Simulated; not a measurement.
# Bands by layer and vacuum level of the (100) face of LiPb (slab Li3Pb4), part 3 of 3

Aim: the bands that angle-resolved photoemission would see on the (100) face of LiPb (slab Li3Pb4), and the vacuum level.

DFT, PBEsol, plane-wave PAW, default files, scalar-relativistic (the session's first sound run).

So far, work function, upper face (eV): step 3 (relaxation, PBEsol) 3.95; step 4 (bands by layer, PBEsol) 4.01; step 5 (with spin–orbit coupling, PBEsol spin-orbit) 4.10; step 6 (with r²SCAN, r2SCAN) 4.02; step 7 (maps in the surface zone, PBEsol) 4.01.

## (8) Spin texture

This step: DFT, PBEsol, plane-wave PAW, default files, with spin-orbit coupling.

Spinor states on a small grid round the zone centre. With an inversion centre and no moments every level is a pair of opposite spins, so no net spin is expected.

input.yaml

```yaml
crystal:
  lattice:
    - [3.5418427564, 0.0, 0.0]
    - [0.0, 3.5418427564, 0.0]
    - [0.0, 0.0, 23.6255282692]
  atoms:
    - { symbol: Pb, position: [1.0, 1.0, 0.714635762] }
    - { symbol: Li, position: [0.5, 0.5, 0.6433276522] }
    - { symbol: Pb, position: [1.0, 1.0, 0.574957959] }
    - { symbol: Li, position: [0.5, 0.5, 0.5] }
    - { symbol: Pb, position: [1.0, 1.0, 0.425042041] }
    - { symbol: Li, position: [0.5, 0.5, 0.3566723478] }
    - { symbol: Pb, position: [1.0, 1.0, 0.285364238] }
kpoints:
  mp_grid: { grid: [10, 10, 1] }
  band_path:
    path:
      - [-0.1409254, -0.1409254, 0.0]
      - [-0.1056941, -0.1409254, 0.0]
      - [-0.0704627, -0.1409254, 0.0]
      - [-0.0352314, -0.1409254, 0.0]
      - [0.0, -0.1409254, 0.0]
      - [0.0352314, -0.1409254, 0.0]
      # [... 73 more points ...]
      - [0.1056941, 0.1409254, 0.0]
      - [0.1409254, 0.1409254, 0.0]
    npoints: 1
scf:
  occupations: { method: fermi_dirac, width: 0.05 }
  n_extra_bands: 20
hamiltonian:
  xc: pbesol
  pseudopotentials: { kind: paw_fr }
output:
  forces: true
  write_potential: true
  volumetric_format: []
  fatbands: true
magnetization:
  noncollinear: true
  spin_orbit: true
```

Run with:

```sh
$ dft run input.yaml --threads 4 --pin off --max-ram 12288MiB --backend cpu --events-out ev --progress --plain --runs-dir out
```

The job ended after 5.6 min (4 threads of AMD EPYC 7R43, shared host; peak memory 2.8 GiB; 22 min of CPU time).

Numbers from this step:

```
free energy               : -47781.0800 eV
energy at zero smearing   : -47781.0670 eV
smearing term TS          : 0.02609 eV
Fermi energy              : 2.773 eV
work function, upper face : 4.103 eV
work function, lower face : 4.103 eV
```

The spin that the program lists for each member of a degenerate pair is arbitrary, and the pair's sum vanishes, so no texture is drawn.

## (9) Other settings

This step: DFT, PBEsol, plane-wave PAW, default files, scalar-relativistic; changed: magnetization = {"spin_polarized": true}, crystal.symmetry = {"detect": false}.

Some settings are changed to see whether the read-outs move.

input.yaml

```yaml
crystal:
  lattice:
    - [3.5418427564, 0.0, 0.0]
    - [0.0, 3.5418427564, 0.0]
    - [0.0, 0.0, 23.6255282692]
  atoms:
    - { symbol: Pb, position: [1.0, 1.0, 0.714635762], spin: -4.0 }
    - { symbol: Li, position: [0.5, 0.5, 0.6433276522], spin: -0.5 }
    - { symbol: Pb, position: [1.0, 1.0, 0.574957959], spin: -2.0 }
    - { symbol: Li, position: [0.5, 0.5, 0.5], spin: 0.5 }
    - { symbol: Pb, position: [1.0, 1.0, 0.425042041], spin: -4.0 }
    - { symbol: Li, position: [0.5, 0.5, 0.3566723478], spin: -1.0 }
    - { symbol: Pb, position: [1.0, 1.0, 0.285364238], spin: -4.0 }
  symmetry: { detect: false }
kpoints:
  mp_grid: { grid: [10, 10, 1] }
scf:
  occupations: { method: fermi_dirac, width: 0.05 }
  n_extra_bands: 10
hamiltonian:
  xc: pbesol
  pseudopotentials: { kind: paw }
output:
  forces: true
  write_potential: true
  volumetric_format: []
  dos:
    projected: true
    de: 0.05
    e_range: [-30, 12]
    method: { smearing: { sigma: 0.15, scheme: gaussian } }
magnetization:
  spin_polarized: true
```

It took 95 s on 4 threads; peak memory 1.3 GiB.

Numbers from this step:

```yaml
free_energy: -47629.6557 eV
energy_at_zero_smearing: -47629.6435 eV
smearing_term_ts: 0.02446 eV
fermi_energy: 2.852 eV
symmetry_operations: 1
work_function_upper_face: 4.013 eV
work_function_lower_face: 4.013 eV
```

Simulated valence spectra by photon energy, shown to 13 eV, since a deeper line would dwarf them at some energies; the 100 % can be that line's tail at the edge; this run's widths, added to any smearing of the DOS itself: Gaussian 0.15 eV, Lorentzian 0.1 eV. The intensity by binding energy, zero at the Fermi level; values in % of the maximum within 13 eV:

| binding energy (eV) | 21.2 eV | 60 eV | 1486.7 eV | 9251.7 eV |
| --- | --- | --- | --- | --- |
| -1.0 | 1.01 | 3.23 | 1.47 | 0.982 |
| -0.5 | 2.29 | 4.63 | 2.65 | 2.00 |
| 0.0 | 35.8 | 37.7 | 32.7 | 28.6 |
| 0.5 | 92.5 | 94.7 | 83.3 | 73.2 |
| 1.0 | 69.9 | 72.2 | 62.4 | 54.5 |
| 1.5 | 80.4 | 81.6 | 69.9 | 60.6 |
| 2.0 | 89.5 | 87.5 | 77.7 | 67.8 |
| 2.5 | 62.0 | 61.4 | 52.3 | 45.1 |
| 3.0 | 47.3 | 47.1 | 40.6 | 35.0 |
| 3.5 | 18.7 | 20.8 | 16.3 | 13.7 |
| 4.0 | 3.85 | 7.80 | 4.28 | 3.17 |
| 4.5 | 0.934 | 5.64 | 2.23 | 1.35 |
| 5.0 | 0.680 | 5.85 | 2.32 | 1.40 |
| 5.5 | 1.05 | 6.72 | 4.31 | 3.43 |
| 6.0 | 4.08 | 10.4 | 15.7 | 15.3 |
| 6.5 | 8.85 | 16.4 | 31.1 | 31.0 |
| 7.0 | 16.7 | 27.6 | 57.3 | 57.7 |
| 7.5 | 25.0 | 39.7 | 82.7 | 83.4 |
| 8.0 | 25.9 | 42.1 | 81.6 | 81.7 |
| 8.5 | 29.2 | 49.7 | 92.3 | 92.3 |
| 9.0 | 24.6 | 45.8 | 75.8 | 75.3 |
| 9.5 | 15.8 | 34.5 | 42.3 | 41.0 |
| 10.0 | 11.5 | 31.1 | 28.9 | 27.0 |
| 10.5 | 2.65 | 22.2 | 10.0 | 7.00 |
| 11.0 | 0.393 | 22.7 | 6.33 | 2.55 |
| 11.5 | - | 27.1 | 7.07 | 2.49 |
| 12.0 | - | 33.2 | 8.41 | 2.77 |
| 12.5 | - | 41.7 | 10.4 | 3.29 |

Spectra as before, but with a recipe of its own (widths, and in some runs the light), which changes peak heights and what is resolved: Gaussian 0.15 eV, Lorentzian 0.1 eV plus 0 times the binding energy, unpolarised light, analyser at 54.7°, emission 30° from the normal, Fermi edge at 20 K; some photon energies differ too.

Side by side:

| quantity | this run | base run | difference |
| --- | --- | --- | --- |
| work function, upper face (eV) | 4.013 | 4.0128 | 2.0e-4 |
| work function, lower face (eV) | 4.013 | 4.0128 | 2.0e-4 |
| DOS at the Fermi level (states/eV/cell) | 2.9058 | 2.9057 | 1.0e-4 |

The work function move by 0.00 eV at most against the base run, and the converged energy is the same to the last digits.

## (10) Outcome

| Item | Value |
| --- | --- |
| work function | 4.01 eV |

What this shows: The Fermi level of the (100) face of LiPb (slab Li3Pb4) lies 4.01 eV below the vacuum. No level with weight over 0.3 between −3.0 and 2.5 eV at the labelled points has over 36 % of its weight in the top region and under 6 % in the middle, the test used here for a surface state; levels near these limits can still be surface states of a thicker slab. At 21.2 eV the valence spectrum has its highest listed peaks within 10.8 eV at 0.5 eV (Pb 6p), 1.7 eV (Pb 6p), 2.0 eV (Pb 6p), 8.3 eV (Pb 6s) and 8.8 eV (Pb 6s). At 1486.7 eV the valence spectrum has its highest listed peaks within 13 eV at 1.7 eV (Pb 6p), 7.5 eV (Pb 6s), 7.8 eV (Pb 6s), 8.4 eV (Pb 6s) and 8.8 eV (Pb 6s), and the deeper Pb 5d line at 16.6 eV is higher still (without the spin–orbit splitting that a measurement shows). The shell named is the one with most of the intensity, cross sections included, not always the one with most states there. With spin-orbit coupling on, the work function moves from 4.01 to 4.10 eV. With r²SCAN, the work function stays within 0.02 eV. Semilocal functionals put filled localised shells such as Pb 5d too near the top of the filled states. Small or evenly spaced maxima in the DOS and spectra can be ripples of the k-mesh or the slab's few quantum-well levels. The slab's own atoms span 10.1 Å, so bulk bands appear as a few quantum-well levels, and states of the two faces can mix.

[Logs are printed without paths, hosts, clocks, repeated set-up lines and the standing remarks that a program may print on its own settings, such as how far it seeks lower states.]

[Hosts, paths, dates, database ids (printed as entryN), source tags and the programs' standing remarks are cut or masked in the printed files.]

[Maps of the electrostatic potential energy from the program leave out the sawtooth potential of an applied field or a dipole correction, so their vacuum need not be flat; work functions include it.]
